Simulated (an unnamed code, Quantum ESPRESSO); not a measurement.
# MoSe2 (001), 2H: a film clamped to its substrate

A thin film takes the in-plane lattice of its substrate and is free along the normal. How do the free axis and the stress follow the misfit? The strained cell has c along the film normal; unstrained it is a = 3.2747 Å, b = 3.2747 Å, c = 12.7110 Å, α = 90.00°, β = 90.00°, γ = 120.00°, with 6 atoms.

Calculated with Quantum ESPRESSO 7.5, PBE-D3(BJ), GBRV 1.5 ultrasoft potentials, cutoff 680 eV, Fermi–Dirac smearing 0.02 eV, k-mesh 10×10×3, no spin polarisation, no spin-orbit coupling.

Relaxed positions at 0 %:

```csv
atom,x,y,z
Mo,0.3333,0.6667,0.2500
Mo,0.6667,0.3333,0.7500
Se,0.3333,0.6667,0.6183
Se,0.6667,0.3333,0.1183
Se,0.3333,0.6667,0.8817
Se,0.6667,0.3333,0.3817
```

```csv
ε∥ (%),a (Å),c (Å),ε⊥ (%),"σ (GPa, tension positive)"
−3,3.1764,12.8708,1.257,−7.45
−2,3.2092,12.8152,0.820,−4.78
−1,3.2419,12.7610,0.394,−2.29
0,3.2747,12.7110,0.000,0.01
1,3.3074,12.6573,−0.422,2.14
3,3.3729,12.5597,−1.190,5.98
```

**Question.** Fit both responses and give the free strain and the stress at +2 %, a row left out above.

Least squares with y = y0 + y1 ε + y2 ε² (ε in %) gives ε⊥ = −0.013 + (−0.4076) ε + (0.0050) ε² and σ = 0.01 + (2.235) ε + (−0.083) ε² GPa. The linear terms put the ratio of free to applied strain at −0.408 and the biaxial modulus at 224 GPa.

At +2 % the free strain comes out as −0.808 %. The run itself gives −0.808 %, so the estimate misses by 0.000 %; the fitted rows themselves lie up to 0.013 % off the law.

The stress comes out as 4.15 GPa. The run itself gives 4.13 GPa, so the estimate misses by 0.02 GPa; the fitted rows themselves lie up to 0.02 GPa off the law.

With c as the unique axis, zero normal stress gives ε⊥/ε∥ = −2C13/C33 for relaxed atoms, so 2C13/C33 is about 0.41.

The negative ε² term means that the crystal stiffens in compression and softens in tension.

The same fit over all rows at other levels or in other programs gives the strain ratio = −0.410 with PBE-D3(BJ) (unnamed code) and −0.406 with PBE-D3(BJ) (Quantum ESPRESSO, PseudoDojo).

Measured cost of this study's runs, whether or not they are used above (PBE-D3(BJ), MoSe2, 6 atoms, k-mesh 10×10×3), on shared hosts:

| program | run | cutoff | hardware | runs | wall time |
| --- | --- | --- | --- | --- | --- |
| unnamed code | cell relaxation | 600 eV | 4 threads of Intel Xeon Platinum 8488C (Sapphire Rapids) | 1 | 16 s |
| unnamed code | cell relaxation and bands | 600 eV | 4 threads of Intel Xeon Platinum 8488C (Sapphire Rapids) | 7 | 10 to 18 s each |

[Logs are printed without paths, hosts, clocks, repeated set-up lines and the standing remarks that a program may print on its own settings, such as how far it seeks lower states.]
